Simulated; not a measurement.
Entries from a set of simulations; values are calculated unless marked as measured.

```json
{"subject": "PrAl3: spectral function in the small cell's zone", "lattice_ang": [[4.3803, 0.0, 0.0], [0.0, 4.3803, 0.0], [0.0, 0.0, 4.3803]], "atoms": [["Pr", 0.0, 0.0, 0.0], ["Al", 0.5, 0.5, 0.0], ["Al", 0.5, 0.0, 0.5], ["Al", 0.0, 0.5, 0.5]], "method": "DFT, LDA+U, plane-wave PAW, default files, scalar-relativistic", "program": "unnamed code", "settings": "cutoff 420 eV, 8×8×8 k-mesh, Fermi-Dirac occupations, smearing width 0.05 eV, collinear spin, photon energies (21.2, 40.8, 1486.7, 2984.3, 8047.8) eV, gaussian fwhm 0.2 eV, lorentzian fwhm at zero 0.05 eV, lorentzian slope 0.08 eV per eV, sample temperature 77 K, light unpolarised, analyser angle 54.7 deg from the beam (unpolarised) or the polarisation (linear), emission gaussian fwhm 0.8 eV, DOS k mesh 12×12×12, DOS method tetrahedron, spectral half width 0.15 eV, supercell matrix ([-1, 1, 1], [1, -1, 1], [1, 1, -1]), paw, starting moments 2 0 0 0 μB", "cost": "1 run, 6.8 s in all on 4 threads of AMD EPYC 9R45, shared host (the runs of this entry)", "notes": "In doubt: a part-filled 4f shell, where there is one, can sit in one of many states, so energies may not be the lowest and differences between runs may mislead; derivatives with an open 4f shell can jump between states, which bears on forces and vibrations. The run is spin-polarised, with a total moment of 2.08 μB a cell (absolute 2.11). The program’s warnings: filled band counts differ across k points, given moment on shells and open shell order search. At 1486.7 eV the valence spectrum has its highest listed peaks within 13 eV at 1.6 eV (Pr 5d) and 3.6 eV (Pr 4f), and the deeper Pr 5p line at 17.8 eV is higher still (without the spin–orbit splitting that a measurement shows). Band theory can’t give the multiplets or the screened and unscreened peaks that open f shells show in photoemission, so the f part is a rough guide. Spin–orbit coupling is left out, which matters for the heavy atoms here.", "results": {"least_gap_of_the_main_run_on_its_meshes_and_path": "under 0.05 eV or none", "weight_of_the_stored_levels_near_the_edges_6_ev_each_way_at_most_held_by_levels_of_under_half_a_state": "66 %, in 16.7 levels a point", "strongest_listed_peak_within_13_ev_of_the_zero_at_1486p7_ev": "3.6 eV binding, mostly Pr 4f", "strongest_listed_peak_within_13_ev_of_the_zero_at_21p2_ev": "1.6 eV binding, mostly Pr 5d", "pr_4f_centre_of_the_filled_part": "-3.63 eV (2.1 states an atom)"}}
```

[Logs are printed without paths, hosts, clocks, repeated set-up lines and the standing remarks that a program may print on its own settings, such as how far it seeks lower states.]

[Hosts, paths, dates, database ids (printed as entryN), source tags and the programs' standing remarks are cut or masked in the printed files.]

[Maps of the electrostatic potential energy from the program leave out the sawtooth potential of an applied field or a dipole correction, so their vacuum need not be flat; work functions include it.]
